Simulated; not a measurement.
# How the smearing shapes the phonons of LiPd (P-6m2)

Wanted: frequencies of LiPd (P-6m2) solved wavevector by wavevector at several smearings. The first relaxation steps of the session are not shown, so no cell shown is the starting entry, unless a step says so.

Calculated with an electronic-structure code; DFT PBEsol, scalar-relativistic, plane waves, PAW; PAW set soft_1.

## Step 1: The cell after earlier relaxation steps

The structure is hexagonal, space group P-6m2 (No. 187). The conventional cell has a = 2.739 Å, b = 2.739 Å, c = 4.155 Å, α = 90.00°, β = 90.00°, γ = 120.00°. Nearest to Li lie 6 Pd at 2.61 Å and 6 Li at 2.74 Å. Nearest to Pd lie 6 Li at 2.61 Å and 6 Pd at 2.74 Å. Farther neighbours are not listed.

## Step 2: Relaxing tightly for phonons

Residual forces and stress shift phonon frequencies, so the cell is relaxed again, with tight thresholds and the mesh and smearing of this input. Earlier relaxation steps are not shown.

File input.yaml:

```yaml
crystal:
  lattice:
    - [2.7386010815, 0.0, 0.0]
    - [-1.3693005408, 2.3716981074, 0.0]
    - [0.0, 0.0, 4.1553004853]
  atoms:
    - { symbol: Li, position: [0.0, 0.0, 0.0] }
    - { symbol: Pd, position: [0.3333333333, 0.6666666667, 0.5] }
kpoints:
  mp_grid: { grid: [12, 12, 8] }
hamiltonian:
  xc: pbesol
  pseudopotentials: { kind: paw, paw: { folder: soft_1 }, xc_functional: pbe }
scf:
  occupations: { method: methfessel_paxton, width: 0.2 }
output:
  forces: true
  stress: true
  eigenvalues: true
relax:
  adjacent_minimum: "off"
  f_tol: 0.001
  max_steps: 60
  cell: { stress_tol: 0.01 }
```

Launch:

```console
$ dft run input.yaml --threads 4 --pin off --max-ram 12288MiB --backend cpu --events-out ev --progress --plain --runs-dir out
```

Numbers of over 12 decimals in the logs are rounded to 6 here.

The log of the run:

```text
[the first part of the log is left out]
  E_xc         = -147.245158
  E_vxc        = -187.168894  (∫ρ·V_xc dr)
  E_paw        = -3768.144248  (= ΣΔE_a)
  E_vpaw       = -443.909017  (= ΣTr[D̂ρ^β])
  E_aug_tail   = 0.000483  (compensation charges beyond the density's cutoff)
  E_ewald      = -2348.726514
  E_core_change = 0.302525  (= ΣΔE_core)
  E_smearing   = 0.000224  (= −TS)
  E_closure    = -0.000000  (closes the sum)
  Σ components = -7110.502043   (vs F -7110.502043, Δ=0.00e0)
--- Forces (eV/Å), atoms counted from 1 ---
  atom   1  Li    -0.00000000     0.00000000    -0.00000000
  atom   2  Pd     0.00000000    -0.00000000     0.00000000
  max |Σ_I F_I| component: 4.45e-17 eV/Å
--- Stress (GPa, compression-positive) ---
       -0.008185       0.000000       0.000000
        0.000000      -0.008185       0.000000
        0.000000       0.000000      -0.005390
  P = ⅓ Tr σ = -0.0073 GPa (-0.073 kbar)
--- Band table (eV; the first three rows and the last of 95) ---
  k-point 0: bands = ["-72.1665", "-37.8755", "-37.7545", "-37.7545", "-32.9918", "5.8391", "7.9233", "9.2577", "9.2577", "10.8745", "10.8745", "12.9634", "19.4954", "28.7757", "28.7757"]
  k-point 1: bands = ["-72.1665", "-37.8760", "-37.7545", "-37.7545", "-32.9911", "5.8926", "7.9930", "9.2595", "9.2595", "10.8675", "10.8675", "12.5166", "20.1258", "28.7865", "28.7865"]
  k-point 2: bands = ["-72.1665", "-37.8775", "-37.7545", "-37.7545", "-32.9893", "6.0209", "8.2272", "9.2640", "9.2640", "10.8509", "10.8509", "11.5295", "21.6554", "28.7771", "28.7771"]
  k-point 94: bands = ["-72.1222", "-37.9902", "-37.9889", "-37.8264", "-32.9404", "8.5550", "8.9066", "8.9385", "9.1512", "10.2595", "14.9554", "17.4673", "18.1737", "19.2250", "19.5601"]
--- Relaxed structure (3 steps of the walk, 3 accepted, 1 SCFs on fresh bases) ---
  F+E_penalty+E_count = -7110.50204278 eV   max|allowed force component| = 4.250e-17 eV/Å   (the final SCF, on the basis selected at the relaxed cell)
  cell:  # Å, volume = 27.0004 Å³
    - [2.738204, 2.8863324355049688e-11, 0]
    - [-1.369102, 2.371354, 0]
    - [0, 0, 4.158226]
  atoms:
    - { symbol: Li, position: [0, -2.775557561562891e-17, 0] }
    - { symbol: Pd, position: [0.333333, 0.666667, 0.5] }
```

Wall time 3.2 s (4 threads of Arm Neoverse V2, shared host); peak memory 0.35 GiB; 12 s of CPU time.

Little changed from the start: no atom moved by 0.005 Å and no cell edge by 0.1 %.

Numbers from this step:

```
pressure          : -0.007253 GPa
volume per atom   : 13.50 Å³/atom
metallic on mesh  : yes
gap on the k-mesh : 0 eV
```

The largest force is now zero by symmetry and the largest stress component 0.0082 GPa, small enough for phonons.

## Step 3: Phonons along a line: Fermi–Dirac smearing of 0.1 eV

Each wavevector is solved by itself, so no interpolation smooths a dip of the branch.

File input.yaml:

```yaml
crystal:
  lattice:
    - [2.7382042933, 0.0, 0.0]
    - [-1.3691021467, 2.3713544788, 0.0]
    - [0.0, 0.0, 4.1582263998]
  atoms:
    - { symbol: Li, position: [0.0, 0.0, 0.0] }
    - { symbol: Pd, position: [0.3333333333, 0.6666666667, 0.5] }
kpoints:
  mp_grid: { grid: [24, 24, 12] }
hamiltonian:
  xc: pbesol
  pseudopotentials: { kind: paw, paw: { folder: soft_1 }, xc_functional: pbe }
scf:
  occupations: { method: fermi_dirac, width: 0.1 }
output:
  eigenvalues: true
phonons:
  method: dfpt
  qpoints:
    - [0, 0, 0]
    - [0.041666667, 0.0, 0.0]
    - [0.125, 0.0, 0.0]
    - [0.208333333, 0.0, 0.0]
    - [0.291666667, 0.0, 0.0]
    - [0.375, 0.0, 0.0]
    - [0.458333333, 0.0, 0.0]
```

The log of the run:

```text
The run solves and reports these wavevectors of phonons.qpoints, in the list's order, at another value: [0.041666667, 0.0, 0.0] as [0.041667, 0.0, 0.0], [0.208333333, 0.0, 0.0] as [0.208333, 0.0, 0.0], [0.291666667, 0.0, 0.0] as [0.291667, 0.0, 0.0], [0.458333333, 0.0, 0.0] as [0.458333, 0.0, 0.0].
[...]
Crystal: 2 atoms, lattice volume = 27.000 Å³
Basis set: ecut = 420 eV, 523 PW (Γ), exchange–correlation on 40×40×60 points (8 copies of the dense FFT grid, shifted against one another)
Bands: 15, of which v1, the nominal top of the filled ones, is band 11 counted from 1 (10 counted from 0)
Symmetry: 12 space group operations
k-points: 427 of 6912 (time reversal used)
[...]
SCF iter   1: F=—  HF=-7115.183801 eV  |F-HF|=—  |Δ(HF+E_count)|=         —  Δρ=2.58e-1  dr2=2.99e1  ethr=3.10e-3  ⟨swp⟩=5.3  Hψ=28686  notcnv=0
[...]
SCF iter  10: F=-7110.513940 eV  HF=-7110.513940 eV  |F-HF|=0.00e0  |Δ(HF+E_count)|=  5.46e-12  Δρ=1.68e-8  dr2=1.13e-13  ethr=1.00e-12  ⟨swp⟩=5.1  Hψ=23712  notcnv=0
the search or the solves at the SCF's close seem to have found levels that the self-consistency loop had missed (the run counts 2). By its estimate they hold under 1e-12 electrons; where the run keeps them, the occupations were computed again with them
SCF 1 converged in 10 iterations: F = -7110.513940 eV  dr2 = 1.13e-13
[...]
NSCF: frozen V_eff on 427 k-points
[...]
DFPT response loops at q = (0, 0, 0) (fractional): preconditioner auto → Kerker (q_TF=auto, 2.616 Å⁻¹) (partly filled bands, converged f_vac=0.000); β = 1.00, the filter's whole step (`scf.mixing.beta` (0.50) is not read by the response loops under this deck's `scf.mixing.preconditioner`; to damp them name `kerker` or `kerker_dos`, under which they read `scf.mixing.beta`, and type it under 1.00, their step now; both keys bind the ground state too); Broyden in place of MSR1
[...]
SCF converged after 10 iterations
Free energy (F): -7110.513940 eV
[...]
Internal energy: -7110.492834 eV  (E = F + TS)
E sigma→0 (E₀):  -7110.503387 eV
Entropy (-TS):   -0.021106 eV (-10.553 meV/atom)
Fermi energy:    11.936154 eV
[...]
--- Band table (eV; the first three rows and the last of 427) ---
  k-point 0: bands = [... 7 lower, 9.2729, 9.2729, 10.8801, 10.8801, 12.9620, 19.4931, 28.7667, 28.7667]
  k-point 1: bands = [... 7 lower, 9.2737, 9.2737, 10.8769, 10.8769, 12.7523, 19.7845, 28.7728, 28.7728]
  k-point 2: bands = [... 7 lower, 9.2761, 9.2761, 10.8682, 10.8682, 12.2176, 20.5631, 28.7799, 28.7799]
  k-point 426: bands = [... 7 lower, 8.9531, 9.1661, 10.2621, 14.9457, 17.4613, 18.1803, 19.2338, 19.5668]
--- Phonons (Γ-DFPT): 4 representative perturbations + reference (Σ response iterations 14) ---
  ASR residual: 2.398e-4 → 0.000e0 eV/Å²; symmetrization residual: 2.712e-7 eV/Å²
  ASR residual per site (eV/Å²): 3.66e-6 2.40e-4
  Γ frequencies (cm⁻¹): 0.00 0.00 0.00 190.07 190.07 406.57
  non-analytic LO–TO correction: not included (Born effective charges unavailable; polar crystals: no LO–TO splitting at Γ)
--- Phonons (arbitrary-q DFPT): 7 explicit q-points ---
  q = [0, 0, 0] (of the zone-centre solve; hermiticity 1.37e-7, symmetrization 2.96e-11): -0.00 0.00 0.00 190.07 190.07 406.57
  q = [0.041667, 0, 0] (4 solved perturbations in 12264 linear systems a pass and spin channel, the states on 4032 of 6912 k-point pairs; hermiticity 1.08e-7, symmetrization 3.42e-12): 10.50 15.62 30.52 191.90 198.64 406.28
[...]
sum rule: each row above includes the acoustic sum rule's correction from the zone centre's row sums; it moved no ω² by more than (0.78 cm⁻¹)²
```

Wall time 9.1 min (4 threads); peak memory 3.5 GiB.

The column dr2 measures how far the density is from self-consistency, as an energy; F and HF (Harris–Foulkes) agree once it is small.

Each wavevector solved by linear response. Table of frequency by |q| along the line:

```csv
|q| along the line (Å⁻¹),mode 1 (cm⁻¹),mode 2 (cm⁻¹),mode 3 (cm⁻¹),mode 4 (cm⁻¹),mode 5 (cm⁻¹),mode 6 (cm⁻¹)
0.000,0,0,0,190,190,407
0.110,10.5,15.6,30.5,192,199,406
0.331,31.8,45.0,86.8,205,254,404
0.552,54.2,70.8,133,225,326,400
0.773,77.2,91.7,167,246,391,395
0.994,99.5,106,188,262,389,438
1.214,114,115,198,271,384,463
```

## Step 4: Wavevectors along a line: Fermi–Dirac smearing of 0.25 eV

Each wavevector is solved by itself, so no interpolation smooths a dip of the branch.

input.yaml: that of step 3 with these lines changed.

```diff
@@ -14,3 +14,3 @@
 scf:
-  occupations: { method: fermi_dirac, width: 0.1 }
+  occupations: { method: fermi_dirac, width: 0.25 }
 output:
```

Wider smearing eases the sum over k-points of a metal but moves the result away from its zero-temperature value.

The log of the run:

```text
band count auto-derived: 16 (N_el = 21.0; filled up to band 11; 15 by the electrons, moments and atoms)
[...]
Crystal: 2 atoms, lattice volume = 27.000 Å³
Basis set: ecut = 420 eV, 523 PW (Γ), exchange–correlation on 40×40×60 points (8 copies of the dense FFT grid, shifted against one another)
Bands: 16, of which v1, the nominal top of the filled ones, is band 11 counted from 1 (10 counted from 0)
[... 1 set-up line as in the run before ...]
k-points: 427 of 6912 (time reversal used)
[...]
SCF iter   1: F=—  HF=-7115.300027 eV  |F-HF|=—  |Δ(HF+E_count)|=         —  Δρ=2.59e-1  dr2=3.02e1  ethr=3.10e-3  ⟨swp⟩=5.0  Hψ=30037  notcnv=0
[...]
SCF iter  10: F=-7110.570054 eV  HF=-7110.570054 eV  |F-HF|=1.82e-12  |Δ(HF+E_count)|=  2.64e-11  Δρ=2.14e-8  dr2=2.44e-13  ethr=1.00e-12  ⟨swp⟩=5.0  Hψ=24826  notcnv=0
[...]
SCF 1 converged in 10 iterations: F = -7110.570054 eV  dr2 = 2.44e-13
[...]
SCF converged after 10 iterations
Free energy (F): -7110.570054 eV
[...]
Internal energy: -7110.431234 eV  (E = F + TS)
E sigma→0 (E₀):  -7110.500644 eV
Entropy (-TS):   -0.138820 eV (-69.410 meV/atom)
Fermi energy:    11.950166 eV
[...]
--- Band table (eV; the first three rows and the last of 427) ---
  k-point 0: bands = [... 7 lower, 9.2291, 9.2291, 10.8510, 10.8510, 12.9632, 19.4932, 28.7837, 28.7837, ... 1 higher]
  k-point 1: bands = [... 7 lower, 9.2300, 9.2300, 10.8478, 10.8478, 12.7537, 19.7844, 28.7898, 28.7898, ... 1 higher]
  k-point 2: bands = [... 7 lower, 9.2323, 9.2323, 10.8392, 10.8392, 12.2195, 20.5625, 28.7970, 28.7970, ... 1 higher]
  k-point 426: bands = [... 7 lower, 8.9140, 9.1257, 10.2420, 14.9625, 17.4701, 18.1617, 19.2110, 19.5497, ... 1 higher]
[...]
ASR residual: 3.709e-4 → 0.000e0 eV/Å²; symmetrization residual: 2.264e-7 eV/Å²
  ASR residual per site (eV/Å²): 1.60e-5 3.71e-4
  Γ frequencies (cm⁻¹): 0.00 0.00 0.00 189.94 189.94 409.12
[...]
--- Phonons (arbitrary-q DFPT): 7 explicit q-points ---
[...]
```

The job ended after 9.4 min (4 threads; peak memory 3.7 GiB; 36 min of CPU time).

Each wavevector solved by linear response. Table of frequency by |q| along the line:

```csv
|q| along the line (Å⁻¹),mode 1 (cm⁻¹),mode 2 (cm⁻¹),mode 3 (cm⁻¹),mode 4 (cm⁻¹),mode 5 (cm⁻¹),mode 6 (cm⁻¹)
0.000,0,0,0,190,190,409
0.110,10.7,15.4,30.4,192,198,409
0.331,32.4,44.7,86.4,205,252,407
0.552,55.0,70.1,132,225,325,402
0.773,78.1,90.7,166,246,389,397
0.994,99.7,105,187,262,391,437
1.214,113,114,197,271,387,461
```

Against step 3 (now smearing width 0.25 eV), the free energy moves by -28.1 meV an atom.

## Step 5: Wavevectors along a line: Fermi–Dirac smearing of 0.04 eV

The smearing blurs the Fermi surface that screens the phonons; a Fermi–Dirac width is an electronic temperature.

input.yaml: that of step 4 with these lines changed.

```diff
@@ -14,3 +14,3 @@
 scf:
-  occupations: { method: fermi_dirac, width: 0.25 }
+  occupations: { method: fermi_dirac, width: 0.04 }
 output:
```

Narrower smearing comes nearer the zero-temperature value but asks more of the mesh.

The log of the run:

```text
[...]
Crystal: 2 atoms, lattice volume = 27.000 Å³
Basis set: ecut = 420 eV, 523 PW (Γ), exchange–correlation on 40×40×60 points (8 copies of the dense FFT grid, shifted against one another)
Bands: 15, of which v1, the nominal top of the filled ones, is band 11 counted from 1 (10 counted from 0)
[... 1 set-up line as in the run before ...]
k-points: 427 of 6912 (time reversal used)
[...]
SCF iter   1: F=—  HF=-7115.164870 eV  |F-HF|=—  |Δ(HF+E_count)|=         —  Δρ=2.58e-1  dr2=2.98e1  ethr=3.10e-3  ⟨swp⟩=5.9  Hψ=29419  notcnv=0
[...]
SCF iter  10: F=-7110.505005 eV  HF=-7110.505005 eV  |F-HF|=1.82e-12  |Δ(HF+E_count)|=  9.09e-12  Δρ=3.49e-8  dr2=4.69e-13  ethr=1.00e-12  ⟨swp⟩=6.3  Hψ=26039  notcnv=0
[...]
SCF 1 converged in 10 iterations: F = -7110.505005 eV  dr2 = 4.69e-13
[...]
SCF converged after 10 iterations
Free energy (F): -7110.505005 eV
[...]
Internal energy: -7110.501605 eV  (E = F + TS)
E sigma→0 (E₀):  -7110.503305 eV
Entropy (-TS):   -0.003400 eV (-1.700 meV/atom)
Fermi energy:    11.924454 eV
[...]
--- Band table (eV; the first three rows and the last of 427) ---
  k-point 0: bands = [... 7 lower, 9.2827, 9.2827, 10.8854, 10.8854, 12.9614, 19.4927, 28.7628, 28.7628]
  k-point 1: bands = [... 7 lower, 9.2835, 9.2835, 10.8822, 10.8822, 12.7517, 19.7842, 28.7688, 28.7688]
  k-point 2: bands = [... 7 lower, 9.2859, 9.2859, 10.8735, 10.8735, 12.2169, 20.5629, 28.7760, 28.7760]
  k-point 426: bands = [... 7 lower, 8.9619, 9.1752, 10.2654, 14.9415, 17.4590, 18.1845, 19.2390, 19.5705]
[...]
ASR residual: 1.938e-4 → 0.000e0 eV/Å²; symmetrization residual: 2.858e-7 eV/Å²
  ASR residual per site (eV/Å²): 2.45e-6 1.94e-4
  Γ frequencies (cm⁻¹): 0.00 0.00 0.00 189.52 189.52 406.17
[...]
--- Phonons (arbitrary-q DFPT): 7 explicit q-points ---
[...]
```

The job ended after 8.9 min (4 threads; peak memory 3.5 GiB; 34 min of CPU time).

Each wavevector solved by linear response. The frequency by |q| along the line:

```csv
|q| along the line (Å⁻¹),mode 1 (cm⁻¹),mode 2 (cm⁻¹),mode 3 (cm⁻¹),mode 4 (cm⁻¹),mode 5 (cm⁻¹),mode 6 (cm⁻¹)
0.000,0,0,0,190,190,406
0.110,10.4,15.6,30.5,192,198,406
0.331,31.5,44.7,86.7,205,254,404
0.552,54.0,70.8,133,225,327,400
0.773,76.7,91.7,167,246,392,394
0.994,99.3,106,188,262,388,438
1.214,115,115,199,271,384,463
```

Against step 3 (now smearing width 0.04 eV), the free energy moves by +4.5 meV an atom.

## Step 6: Wavevectors along a line: Methfessel–Paxton smearing of 0.2 eV

The smearing blurs the Fermi surface that screens the phonons; a Methfessel–Paxton width blurs it less than a thermal one.

input.yaml: that of step 5 with these lines changed.

```diff
@@ -14,3 +14,3 @@
 scf:
-  occupations: { method: fermi_dirac, width: 0.04 }
+  occupations: { method: methfessel_paxton, width: 0.2 }
 output:
```

The log of the run:

```text
[...]
Crystal: 2 atoms, lattice volume = 27.000 Å³
Basis set: ecut = 420 eV, 523 PW (Γ), exchange–correlation on 40×40×60 points (8 copies of the dense FFT grid, shifted against one another)
Bands: 15, of which v1, the nominal top of the filled ones, is band 11 counted from 1 (10 counted from 0)
[... 1 set-up line as in the run before ...]
k-points: 427 of 6912 (time reversal used)
[...]
SCF iter   1: F=—  HF=-7115.161387 eV  |F-HF|=—  |Δ(HF+E_count)|=         —  Δρ=2.58e-1  dr2=2.98e1  ethr=3.10e-3  ⟨swp⟩=5.0  Hψ=28277  notcnv=0
[...]
SCF iter  10: F=-7110.503186 eV  HF=-7110.503186 eV  |F-HF|=9.09e-13  |Δ(HF+E_count)|=  8.19e-12  S|Δr|=    0.00e0  Δρ=3.32e-8  dr2=3.40e-13  ethr=1.00e-12  ⟨swp⟩=6.4  Hψ=26221  notcnv=0
[...]
SCF 1 converged in 10 iterations: F = -7110.503186 eV  dr2 = 3.40e-13
[...]
SCF converged after 10 iterations
Stability not checked: this state was not tested for a lower state beside it, because cold or Methfessel-Paxton smearing, or corrected tetrahedra, fill the levels in a way that the test cannot read (fill_not_monotonic; see scf.lower_state_search)
Free energy (F): -7110.503186 eV
[...]
Internal energy: -7110.503194 eV  (E = F + TS)
E sigma→0 (E₀):  -7110.503188 eV
Entropy (-TS):   0.000008 eV (0.004 meV/atom)
Fermi energy:    11.920556 eV
[...]
--- Band table (eV; the first three rows and the last of 427) ---
  k-point 0: bands = [... 7 lower, 9.2845, 9.2845, 10.8865, 10.8865, 12.9614, 19.4928, 28.7622, 28.7622]
  k-point 1: bands = [... 7 lower, 9.2854, 9.2854, 10.8833, 10.8833, 12.7516, 19.7842, 28.7683, 28.7683]
  k-point 2: bands = [... 7 lower, 9.2877, 9.2877, 10.8746, 10.8746, 12.2168, 20.5629, 28.7754, 28.7754]
  k-point 426: bands = [... 7 lower, 8.9636, 9.1769, 10.2661, 14.9409, 17.4587, 18.1852, 19.2399, 19.5711]
[...]
ASR residual: 3.650e-5 → 0.000e0 eV/Å²; symmetrization residual: 2.689e-7 eV/Å²
  ASR residual per site (eV/Å²): 1.96e-6 3.65e-5
  Γ frequencies (cm⁻¹): 0.00 0.00 0.00 189.37 189.37 406.06
[...]
--- Phonons (arbitrary-q DFPT): 7 explicit q-points ---
[...]
```

It took 9.1 min on 4 threads; peak memory 3.5 GiB.

Each wavevector solved by linear response. Table of frequency by |q| along the line:

```csv
|q| along the line (Å⁻¹),mode 1 (cm⁻¹),mode 2 (cm⁻¹),mode 3 (cm⁻¹),mode 4 (cm⁻¹),mode 5 (cm⁻¹),mode 6 (cm⁻¹)
0.000,0,0,0,189,189,406
0.110,10.4,15.6,30.5,192,198,406
0.331,31.5,44.8,86.7,205,254,404
0.552,54,70.8,133,225,327,400
0.773,76.7,91.7,167,246,392,394
0.994,99.3,106,188,262,388,438
1.214,115,115,199,271,383,463
```

Against step 3 (now occupations Methfessel-Paxton and smearing width 0.2 eV), the free energy moves by +5.4 meV an atom.

## Step 7: Smearing and the soft branch

Table of lowest frequency by |q| along the line:

```csv
|q| along the line (Å⁻¹),"fermi dirac 0.1 eV, k 24x24x12 (cm⁻¹)","fermi dirac 0.25 eV, k 24x24x12 (cm⁻¹)","fermi dirac 0.04 eV, k 24x24x12 (cm⁻¹)","methfessel paxton 0.2 eV, k 24x24x12 (cm⁻¹)"
0.000,0,0,0,0
0.110,10.5,10.7,10.4,10.4
0.331,31.8,32.4,31.5,31.5
0.552,54.2,55.0,54.0,54
0.773,77.2,78.1,76.7,76.7
0.994,99.5,99.7,99.3,99.3
1.214,114,113,115,115
```

## Step 8: Summary of results

| Item | Value |
| --- | --- |
| phonon run of the rows without a label of their own | PBEsol, k 24×24×12 |
| lowest branch at the last solved point, Fermi–Dirac 0.1 eV | 114 cm⁻¹ at \|q\| = 1.21 Å⁻¹ |
| lowest branch at the last solved point, Fermi–Dirac 0.25 eV | 113 cm⁻¹ at \|q\| = 1.21 Å⁻¹ |
| lowest branch at the last solved point, Fermi–Dirac 0.04 eV | 115 cm⁻¹ at \|q\| = 1.21 Å⁻¹ |
| lowest branch at the last solved point, Methfessel–Paxton 0.2 eV | 115 cm⁻¹ at \|q\| = 1.21 Å⁻¹ |

In words: No branch softens by more than 4 % of the top frequency as the smearing narrows, so no anomaly that hangs on the smearing shows at these points. The line holds 7 wavevectors, so a narrow dip between them would be missed. Between Fermi–Dirac 0.25 eV and Fermi–Dirac 0.04 eV the largest change, with modes counted by rank of frequency, is in mode 5 at |q| = 1.21 Å⁻¹, from 387 to 384 cm⁻¹; the branches hardly feel the smearing. Where branches cross, a count by rank can hide a softening. At the narrowest width the k mesh may not resolve the Fermi surface, so part of the change can be mesh noise. The PAW files were made for PBE; under other functionals the run regenerates their frozen core.

[Logs are printed without paths, hosts, clocks, repeated set-up lines and the standing remarks that a program may print on its own settings, such as how far it seeks lower states.]

[Hosts, paths, dates, database ids (printed as entryN), source tags and the programs' standing remarks are cut or masked in the printed files.]
